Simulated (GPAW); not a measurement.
An input for GPAW 26.7.0 (MgSe (F-43m)):

```python
import json
import numpy as np
from gpaw.mpi import world
from gpaw import GPAW

calc = GPAW('gs.gpw').fixed_density(kpts={'size': (8, 8, 8), 'gamma': True},
    nbands=68,
    convergence={'bands': 59},
    txt='nscf.txt')
calc.write('full.gpw', mode='all')
res = {}
kpts = calc.get_ibz_k_points()
res['kpts'] = kpts
res['eigenvalues'] = [calc.get_eigenvalues(kpt=k) for k in range(len(kpts))]
res['n_electrons'] = calc.get_number_of_electrons()

if world.rank == 0:
    with open('result.json', 'w') as f:
        json.dump(res, f, default=lambda x: x.tolist())
```

```sh
mpirun -n 4 gpaw python run.py
```

The stored states that it reads are on a 8×8×8 mesh. It takes space group F-43m (No. 216, cubic). The conventional cell has a = 5.938 Å, b = 5.938 Å, c = 5.938 Å, α = 90.00°, β = 90.00°, γ = 90.00°. Mg has 4 Se at 2.57 Å nearest. Nearest to Se lie 4 Mg at 2.57 Å. Farther neighbours and most contacts between anions are not listed.

Q: How long will it take on 4 MPI ranks of Arm Neoverse V1, shared host, and how much memory?

It took 19 s; on shared hardware allow 9.5 s to 38 s. Peak host memory was 0.67 GiB.

[Paths, hosts, dates, memory and timing lines, banners, echoed tables and standing remarks are left out of the program output.]

[Logs are printed without paths, hosts, clocks, repeated set-up lines and the standing remarks that a program may print on its own settings, such as how far it seeks lower states.]

[Runs of the session that timed out or met a known fault of the program may be left out.]

[Hosts, paths, dates, database ids (printed as entryN), source tags and the programs' standing remarks are cut or masked in the printed files.]
